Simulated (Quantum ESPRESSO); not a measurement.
# Osmium (P6_3/mmc): phonons by level of theory, part 3 of 6

Aim: how far do the phonons of Osmium (P6_3/mmc) hang on the functional and the potentials?

Quantum ESPRESSO 7.5; DFT LDA, scalar-relativistic, plane waves, JTH PAW pseudopotentials.

So far, frequency from linear response (cm⁻¹): step 11 (check by a frozen phonon, PBEsol, PseudoDojo NC) 226; step 12 (mode 4) 168.

## 13. Relaxation, PBE, PseudoDojo NC

The potential files change with the level, under the same file names as before.

This step: DFT PBE, scalar-relativistic, plane waves, PseudoDojo norm-conserving pseudopotentials (Quantum ESPRESSO 7.5).

relax.in

```
&CONTROL
  calculation   = 'vc-relax'
  prefix        = 'x'
  outdir        = './tmp'
  pseudo_dir    = './pseudo'
  tprnfor       = .true.
  tstress       = .true.
  forc_conv_thr = 2.0d-05
  etot_conv_thr = 1.0d-07
  nstep         = 40
/
&SYSTEM
  ibrav       = 4
  celldm(1)   = 5.13206164
  celldm(3)   = 1.58020856
  nat         = 2
  ntyp        = 1
  ecutwfc     = 89
  occupations = 'smearing'
  smearing    = 'mv'
  degauss     = 0.02
/
&ELECTRONS
  conv_thr         = 1.0d-11
  mixing_beta      = 0.7
  electron_maxstep = 100
/
&IONS
/
&CELL
  press_conv_thr = 0.2
/
ATOMIC_SPECIES
 Os    190.2300  Os.upf
ATOMIC_POSITIONS crystal
 Os     0.333333333   0.666666667   0.250000000
 Os     0.666666667   0.333333333   0.750000000
K_POINTS automatic
 15 15 8 0 0 0
```

Command:

```bash
$ OMP_NUM_THREADS=1 mpirun -n 8 pw.x -nk 8 -in relax.in > relax.out
```

Output:

```text
[banners, grids, parts of the stress and lines that vanish by symmetry left out]
[banner, memory and clock lines left out]
Program PWSCF v.7.5

[...]
kinetic-energy cutoff     =      89.0000  Ry
     charge density cutoff     =     356.0000  Ry
     scf convergence threshold =      1.0E-11
[...]
energy convergence thresh.=      1.0E-07
     force convergence thresh. =      2.0E-05
     press convergence thresh. =      2.0E-01
     Exchange-correlation= PBE
                           (   1   4   3   4   0   0   0)
[...]
24 Sym. Ops., with inversion, found (12 have fractional translation)
[...]
number of k points=   135  Marzari-Vanderbilt smearing, width (Ry)=  0.0200
[...]
End of self-consistent calculation
[...]
the Fermi energy is    26.8987 ev
!    total energy              =    -404.75858034 Ry
[...]
charge density cutoff     =     356.0000  Ry
     scf convergence threshold =      1.0E-13
[...]
press convergence thresh. =      2.0E-01
     Exchange-correlation= PBE
                           (   1   4   3   4   0   0   0)
[...]
24 Sym. Ops., with inversion, found (12 have fractional translation)
[...]
number of k points=   135  Marzari-Vanderbilt smearing, width (Ry)=  0.0200
[...]
End of self-consistent calculation
[...]
the Fermi energy is    25.6656 ev
!    total energy              =    -404.76275990 Ry
[...]
convergence has been achieved in  10 iterations
[...]
atom    1 type  1   force =     0.00000000    0.00000000   -0.00000000
     atom    2 type  1   force =     0.00000000    0.00000000   -0.00000000
     Total force =     0.000000     Total SCF correction =     0.000000
[...]
total   stress  (Ry/bohr**3)                   (kbar)     P=        0.04
[...]
XML data file, charge density, pseudopotentials, collected wavefunctions
```

Run time: 37 s. Hardware: 8 MPI ranks of Intel Xeon 6975P-C (Granite Rapids), shared host.

Relaxation path:

```csv
step,energy less that of the first step (eV),largest force (eV/Å),pressure (GPa),volume (Å³)
1,0.0000,0.0000,17.21,27.41
2,0.0198,0.0000,-16.90,29.89
3,-0.0566,0.0000,-0.53,28.54
4,-0.0567,0.0000,-0.04,28.51
5,-0.0567,0.0000,0.00,28.51
6,-0.0569,0.0000,0.00,28.51
```

```csv
"conventional cell, symmetrised",before,after,change
a (Å),2.716,2.752,+1.3 %
b (Å),2.716,2.752,+1.3 %
c (Å),4.291,4.346,+1.3 %
volume (Å³/atom),13.71,14.25,+4.0 %
```

Final coordinates:

```
CELL_PARAMETERS angstrom
2.75200 0.00000 0.00000
-1.37600 2.38330 0.00000
0.00000 0.00000 4.34640
ATOMIC_POSITIONS crystal
Os 0.33333 0.66667 0.25000
Os 0.66667 0.33333 0.75000
```

Numbers from this step:

| Property | Result |
| --- | --- |
| volume per atom | 14.25 Å³ |
| pressure | 0.003333 GPa |

The volume changes by +4.0 % from the cell with which this run began.

## 14. Ground state, PBE, PseudoDojo NC

scf.in

```
&CONTROL
  calculation = 'scf'
  prefix      = 'x'
  outdir      = './tmp'
  pseudo_dir  = './pseudo'
  tprnfor     = .true.
  tstress     = .true.
/
&SYSTEM
  ibrav       = 4
  celldm(1)   = 5.20052544
  celldm(3)   = 1.57936217
  nat         = 2
  ntyp        = 1
  ecutwfc     = 74.0
  occupations = 'smearing'
  smearing    = 'mv'
  degauss     = 0.02
/
&ELECTRONS
  conv_thr         = 1.0d-12
  mixing_beta      = 0.7
  electron_maxstep = 100
/
ATOMIC_SPECIES
 Os    190.2300  Os.upf
ATOMIC_POSITIONS crystal
 Os     0.333333333   0.666666667   0.250000000
 Os     0.666666667   0.333333333   0.750000000
K_POINTS automatic
 15 15 8 0 0 0
```

Command:

```bash
$ OMP_NUM_THREADS=1 mpirun -n 8 pw.x -nk 8 -in scf.in > scf.out
```

Output:

```text
[banners, grids, parts of the stress and lines that vanish by symmetry left out]
[banner, memory and clock lines left out]
Program PWSCF v.7.5

[...]
kinetic-energy cutoff     =      74.0000  Ry
     charge density cutoff     =     296.0000  Ry
     scf convergence threshold =      1.0E-12
[...]
Exchange-correlation= PBE
                           (   1   4   3   4   0   0   0)
[...]
24 Sym. Ops., with inversion, found (12 have fractional translation)
[...]
number of k points=   135  Marzari-Vanderbilt smearing, width (Ry)=  0.0200
[...]
End of self-consistent calculation
[...]
the Fermi energy is    25.6656 ev
!    total energy              =    -404.76269273 Ry
[...]
convergence has been achieved in   9 iterations
[...]
atom    1 type  1   force =     0.00000000   -0.00000000    0.00000000
     atom    2 type  1   force =    -0.00000000    0.00000000    0.00000000
     Total force =     0.000000     Total SCF correction =     0.000000
[...]
total   stress  (Ry/bohr**3)                   (kbar)     P=        0.08
[...]
XML data file, charge density, pseudopotentials, collected wavefunctions
```

It took 7.9 s on 8 MPI ranks.

This step gave:

```
pressure : 0.008333 GPa
```

## 15. Linear response at Γ, PBE, PseudoDojo NC

It starts from a fresh copy of the ground state of step 14.

ph.in

```
phonons
&INPUTPH
  prefix       = 'x'
  outdir       = './tmp'
  fildyn       = 'g.dyn'
  tr2_ph       = 1.0d-18
  alpha_mix(1) = 0.4
  nmix_ph      = 8
/
0.000000000000 0.000000000000 0.000000000000
```

Command:

```bash
$ OMP_NUM_THREADS=1 mpirun -n 8 ph.x -nk 8 -in ph.in > ph.out
```

Output:

```text
[banners, grids, parts of the stress and lines that vanish by symmetry left out]
[banner, memory and clock lines left out]
Program PHONON v.7.5

[...]
Exchange-correlation= PBE
                           (   1   4   3   4   0   0   0)
[...]
kinetic-energy cut-off    =      74.0000  Ry
     charge density cut-off    =     296.0000  Ry
     convergence threshold     =      1.0E-18
[...]
Exchange-correlation= PBE
                           (   1   4   3   4   0   0   0)
[...]
q = (   0.0000000   0.0000000   0.0000000 )
     25 Sym.Ops. (with q -> -q+G )
     G cutoff =  202.7806  (  16587 G-vectors)     FFT grid: ( 30, 30, 48)
     number of k points=   135  Marzari-Vanderbilt smearing, width (Ry)=  0.0200
[...]
Mode symmetry, D_6h(6/mmm) point group:
[...]
Representation #   1 mode #   1
[...]
End of self-consistent calculation
     Convergence has been achieved
     Representation #   2 modes #   2   3
[...]
End of self-consistent calculation
     Convergence has been achieved
     Representation #   3 mode #   4
[...]
End of self-consistent calculation
     Convergence has been achieved
     Representation #   4 modes #   5   6
[...]
End of self-consistent calculation
     Convergence has been achieved
[...]
q = (    0.000000000   0.000000000   0.000000000 )
[...]
freq (    1) =       0.016977 [THz] =       0.566276 [cm-1]
     freq (    2) =       0.016977 [THz] =       0.566276 [cm-1]
     freq (    3) =       0.017222 [THz] =       0.574476 [cm-1]
     freq (    4) =       4.875813 [THz] =     162.639620 [cm-1]
     freq (    5) =       4.875813 [THz] =     162.639620 [cm-1]
     freq (    6) =       6.505666 [THz] =     217.005652 [cm-1]
[...]
Mode symmetry, D_6h(6/mmm) point group:
     freq (   1-   1) =          0.6  [cm-1]   --> A_2u            I
     freq (   2-   3) =          0.6  [cm-1]   --> E_1u            I
     freq (   4-   5) =        162.6  [cm-1]   --> E_2g            R
     freq (   6-   6) =        217.0  [cm-1]   --> B_1g
```

The job ended after 97 s (8 MPI ranks).

This step gave:

```
largest acoustic frequency at the zone centre before the sum rule : 0.57 cm⁻¹
highest optical zone-centre mode (no LO-TO term)                  : 217.0 cm⁻¹
lowest optical zone-centre mode                                   : 162.6 cm⁻¹
```

The acoustic modes at Γ come out as far as 0.6 cm⁻¹ from zero, where they should vanish, a small numerical error.

## 16. Modes with the sum rule, PBE, PseudoDojo NC

dynmat.in

```
&INPUT
  fildyn = 'g.dyn'
  asr    = 'crystal'
  fileig = 'dynmat.eig'
/
```

Command:

```bash
$ dynmat.x -in dynmat.in > dynmat.out
```

Output:

```text
[banner, memory and clock lines left out]
Program DYNMAT v.7.5

     Reading Dynamical Matrix from file g.dyn
     ...Force constants read
     ...epsilon and Z* not read (not found on file)
     Acoustic Sum Rule: || Z*(ASR) - Z*(orig)|| =    0.000000E+00
     Acoustic Sum Rule: ||dyn(ASR) - dyn(orig)||=    8.066393E-06
     A direction for q was not specified:TO-LO splitting will be absent

     Polarizability (A^3 units)
     multiply by 1.000000 for Clausius-Mossotti correction
         0.000000    0.000000    0.000000
         0.000000    0.000000    0.000000
         0.000000    0.000000    0.000000

     IR activities are in (D/A)^2/amu units

# mode   [cm-1]    [THz]      IR
    1     -0.00   -0.0000    0.0000
    2     -0.00   -0.0000    0.0000
    3      0.00    0.0000    0.0000
    4    162.64    4.8758    0.0000
    5    162.64    4.8758    0.0000
    6    217.01    6.5057    0.0000
```

It took 0.64 s on 1 thread.

Unit eigenvectors of the mass-weighted matrix after the sum rule; no LO-TO term. Modes at Γ:

```csv
mode,frequency (cm⁻¹),symmetry
1,0.0,acoustic
2,0.0,acoustic
3,0.0,acoustic
4,162.6,E2g
5,162.6,E2g
6,217.0,B1g
```

With PBE and PseudoDojo NC the highest optical mode lies at 217 cm⁻¹, -5.7 % from the first level, in a cell 4.0 % larger.

## 17. Check by a frozen phonon, PBE, PseudoDojo NC

The atoms are moved along one mode, by 0.015 Å at most in any Cartesian component, and the restoring forces give its frequency without the response code: a check of the response kernel of this functional.

frozen.in

```
&CONTROL
  calculation = 'scf'
  prefix      = 'x'
  outdir      = './tmp'
  pseudo_dir  = './pseudo'
  tprnfor     = .true.
/
&SYSTEM
  ibrav       = 4
  celldm(1)   = 5.20052544
  celldm(3)   = 1.57936217
  nat         = 2
  ntyp        = 1
  ecutwfc     = 74.0
  occupations = 'smearing'
  smearing    = 'mv'
  degauss     = 0.02
/
&ELECTRONS
  conv_thr         = 1.0d-11
  mixing_beta      = 0.7
  electron_maxstep = 100
/
ATOMIC_SPECIES
 Os    190.2300  Os.upf
ATOMIC_POSITIONS crystal
 Os     0.333333333   0.666666667   0.253451129
 Os     0.666666667   0.333333333   0.746548871
K_POINTS automatic
 15 15 8 0 0 0
```

Command:

```bash
$ OMP_NUM_THREADS=1 mpirun -n 8 pw.x -nk 8 -in frozen.in > frozen.out
```

Output:

```text
[banners, grids, parts of the stress and lines that vanish by symmetry left out]
[banner, memory and clock lines left out]
Program PWSCF v.7.5

[...]
kinetic-energy cutoff     =      74.0000  Ry
     charge density cutoff     =     296.0000  Ry
     scf convergence threshold =      1.0E-11
[...]
Exchange-correlation= PBE
                           (   1   4   3   4   0   0   0)
[...]
12 Sym. Ops., with inversion, found
[...]
number of k points=   192  Marzari-Vanderbilt smearing, width (Ry)=  0.0200
[...]
End of self-consistent calculation
[...]
the Fermi energy is    25.6673 ev
!    total energy              =    -404.76214738 Ry
[...]
convergence has been achieved in  10 iterations
[...]
atom    1 type  1   force =     0.00000000    0.00000000   -0.01926025
     atom    2 type  1   force =     0.00000000    0.00000000    0.01926025
     Total force =     0.027238     Total SCF correction =     0.000004

     XML data file, charge density, pseudopotentials, collected wavefunctions
```

Wall time 9.9 s (8 MPI ranks).

Read from the output:

```
frequency from the forces      : 217.2 cm⁻¹
frequency from linear response : 217 cm⁻¹
```

The forces give 217.2 cm⁻¹ against 217.0 cm⁻¹ from linear response after the sum rule.

## 18. A frozen mode, PBE, PseudoDojo NC

The atoms are moved along one mode, by 0.015 Å at most in any Cartesian component, and the restoring forces give its frequency without the response code: a check of the response kernel of this functional.

Edit frozen.in of step 17 so:

```diff
@@ -26,4 +26,4 @@
 ATOMIC_POSITIONS crystal
- Os     0.333333333   0.666666667   0.253451129
- Os     0.666666667   0.333333333   0.746548871
+ Os     0.336480228   0.672960457   0.250000000
+ Os     0.663519772   0.327039543   0.750000000
 K_POINTS automatic
```

Output:

```text
[banners, grids, parts of the stress and lines that vanish by symmetry left out]
[banner, memory and clock lines left out]
Program PWSCF v.7.5

[...]
kinetic-energy cutoff     =      74.0000  Ry
     charge density cutoff     =     296.0000  Ry
     scf convergence threshold =      1.0E-11
[...]
Exchange-correlation= PBE
                           (   1   4   3   4   0   0   0)
[...]
8 Sym. Ops., with inversion, found ( 4 have fractional translation)
[...]
number of k points=   320  Marzari-Vanderbilt smearing, width (Ry)=  0.0200
[...]
End of self-consistent calculation
[...]
the Fermi energy is    25.6655 ev
!    total energy              =    -404.76238944 Ry
[...]
convergence has been achieved in   8 iterations
[...]
atom    1 type  1   force =     0.00000000   -0.01065392    0.00000000
     atom    2 type  1   force =     0.00000000    0.01065392    0.00000000
     Total force =     0.015067     Total SCF correction =     0.000000

     XML data file, charge density, pseudopotentials, collected wavefunctions
```

The job ended after 14 s (8 MPI ranks; 1.8 min of CPU time).

Read from the output:

| Property | Result |
| --- | --- |
| frequency from the forces | 161.6 cm⁻¹ |
| frequency from linear response | 162.6 cm⁻¹ |

The forces give 161.6 cm⁻¹ against 162.6 cm⁻¹ from linear response after the sum rule.

## 19. Relaxing the cell and atoms, PBE+D3(BJ), GBRV ultrasoft

The potential files change with the level, under the same file names as before.

This step: DFT PBE+D3(BJ), scalar-relativistic, plane waves, GBRV ultrasoft pseudopotentials (Quantum ESPRESSO 7.5).

Edit relax.in of step 13 so:

```diff
@@ -12,11 +12,15 @@
 &SYSTEM
-  ibrav       = 4
-  celldm(1)   = 5.13206164
-  celldm(3)   = 1.58020856
-  nat         = 2
-  ntyp        = 1
-  ecutwfc     = 89
-  occupations = 'smearing'
-  smearing    = 'mv'
-  degauss     = 0.02
+  ibrav           = 4
+  celldm(1)       = 5.13206164
+  celldm(3)       = 1.58020856
+  nat             = 2
+  ntyp            = 1
+  ecutwfc         = 48
+  ecutrho         = 288.0
+  occupations     = 'smearing'
+  smearing        = 'mv'
+  degauss         = 0.02
+  vdw_corr        = 'grimme-d3'
+  dftd3_version   = 4
+  dftd3_threebody = .false.
 /
```

Command:

```bash
$ OMP_NUM_THREADS=1 mpirun -n 8 pw.x -nk 8 -in relax.in > relax.out
```

Output:

```text
[banners, grids, parts of the stress and lines that vanish by symmetry left out]
[banner, memory and clock lines left out]
Program PWSCF v.7.5

[...]
kinetic-energy cutoff     =      48.0000  Ry
     charge density cutoff     =     288.0000  Ry
     scf convergence threshold =      1.0E-11
[...]
energy convergence thresh.=      1.0E-07
     force convergence thresh. =      2.0E-05
     press convergence thresh. =      2.0E-01
     Exchange-correlation= SLA  PW   PBE  PBE
                           (   1   4   3   4   0   0   0)
[...]
24 Sym. Ops., with inversion, found (12 have fractional translation)
[...]
number of k points=   135  Marzari-Vanderbilt smearing, width (Ry)=  0.0200
[...]
End of self-consistent calculation
[...]
the Fermi energy is    27.0716 ev
!    total energy              =    -397.25390974 Ry
[...]
charge density cutoff     =     288.0000  Ry
     scf convergence threshold =      1.0E-13
[...]
press convergence thresh. =      2.0E-01
     Exchange-correlation= SLA  PW   PBE  PBE
                           (   1   4   3   4   0   0   0)
[...]
24 Sym. Ops., with inversion, found (12 have fractional translation)
[...]
number of k points=   135  Marzari-Vanderbilt smearing, width (Ry)=  0.0200
[...]
End of self-consistent calculation
[...]
the Fermi energy is    26.4094 ev
!    total energy              =    -397.25517997 Ry
[...]
convergence has been achieved in  10 iterations
[...]
atom    1 type  1   force =     0.00000000    0.00000000    0.00000000
     atom    2 type  1   force =     0.00000000    0.00000000    0.00000000
     Total force =     0.000000     Total SCF correction =     0.000000
[...]
total   stress  (Ry/bohr**3)                   (kbar)     P=        0.06
[...]
XML data file, charge density, pseudopotentials, collected wavefunctions
```

Run time: 21 s. Hardware: 8 MPI ranks; 2.7 min of CPU time.

Step by step:

```csv
step,energy less that of the first step (eV),largest force (eV/Å),pressure (GPa),volume (Å³)
1,0.0000,0.0000,9.23,27.41
2,0.0080,0.0000,-10.29,28.72
3,-0.0162,0.0000,-0.17,28.00
4,-0.0163,0.0000,-0.01,27.99
5,-0.0163,0.0000,0.01,27.99
6,-0.0173,0.0000,0.01,27.99
```

```csv
"conventional cell, symmetrised",before,after,change
a (Å),2.716,2.734,+0.7 %
b (Å),2.716,2.734,+0.7 %
c (Å),4.291,4.322,+0.7 %
volume (Å³/atom),13.71,13.99,+2.1 %
```

Final coordinates:

```
CELL_PARAMETERS angstrom
2.73427 0.00000 0.00000
-1.36713 2.36795 0.00000
0.00000 0.00000 4.32243
ATOMIC_POSITIONS crystal
Os 0.33333 0.66667 0.25000
Os 0.66667 0.33333 0.75000
```

This step gave:

| Property | Result |
| --- | --- |
| volume per atom | 13.99 Å³ |
| pressure | 0.005667 GPa |

The volume changes by +2.1 % from the cell with which this run began.

## 20. Ground state, PBE+D3(BJ), GBRV ultrasoft

Edit scf.in of step 14 so:

```diff
@@ -9,11 +9,15 @@
 &SYSTEM
-  ibrav       = 4
-  celldm(1)   = 5.20052544
-  celldm(3)   = 1.57936217
-  nat         = 2
-  ntyp        = 1
-  ecutwfc     = 74.0
-  occupations = 'smearing'
-  smearing    = 'mv'
-  degauss     = 0.02
+  ibrav           = 4
+  celldm(1)       = 5.16701989
+  celldm(3)       = 1.58083587
+  nat             = 2
+  ntyp            = 1
+  ecutwfc         = 40.0
+  ecutrho         = 240.0
+  occupations     = 'smearing'
+  smearing        = 'mv'
+  degauss         = 0.02
+  vdw_corr        = 'grimme-d3'
+  dftd3_version   = 4
+  dftd3_threebody = .false.
 /
```

Command:

```bash
$ OMP_NUM_THREADS=1 mpirun -n 8 pw.x -nk 8 -in scf.in > scf.out
```

Output:

```text
[banners, grids, parts of the stress and lines that vanish by symmetry left out]
[banner, memory and clock lines left out]
Program PWSCF v.7.5

[...]
kinetic-energy cutoff     =      40.0000  Ry
     charge density cutoff     =     240.0000  Ry
     scf convergence threshold =      1.0E-12
[...]
Exchange-correlation= SLA  PW   PBE  PBE
                           (   1   4   3   4   0   0   0)
[...]
24 Sym. Ops., with inversion, found (12 have fractional translation)
[...]
number of k points=   135  Marzari-Vanderbilt smearing, width (Ry)=  0.0200
[...]
End of self-consistent calculation
[...]
the Fermi energy is    26.4092 ev
!    total energy              =    -397.25457810 Ry
[...]
convergence has been achieved in  10 iterations
[...]
atom    1 type  1   force =     0.00000000    0.00000000    0.00000000
     atom    2 type  1   force =    -0.00000000   -0.00000000    0.00000000
     Total force =     0.000000     Total SCF correction =     0.000000
[...]
total   stress  (Ry/bohr**3)                   (kbar)     P=        2.79
[...]
XML data file, charge density, pseudopotentials, collected wavefunctions
```

It took 5.6 s on 8 MPI ranks.

Numbers from this step:

* pressure: 0.2793 GPa

(Continued in part 4 of 6.)

[Host names and launcher messages were left out of these logs when they were recorded.]

[Logs are printed without paths, hosts, clocks, repeated set-up lines and the standing remarks that a program may print on its own settings, such as how far it seeks lower states.]

[Hosts, paths, dates, database ids (printed as entryN), source tags and the programs' standing remarks are cut or masked in the printed files.]
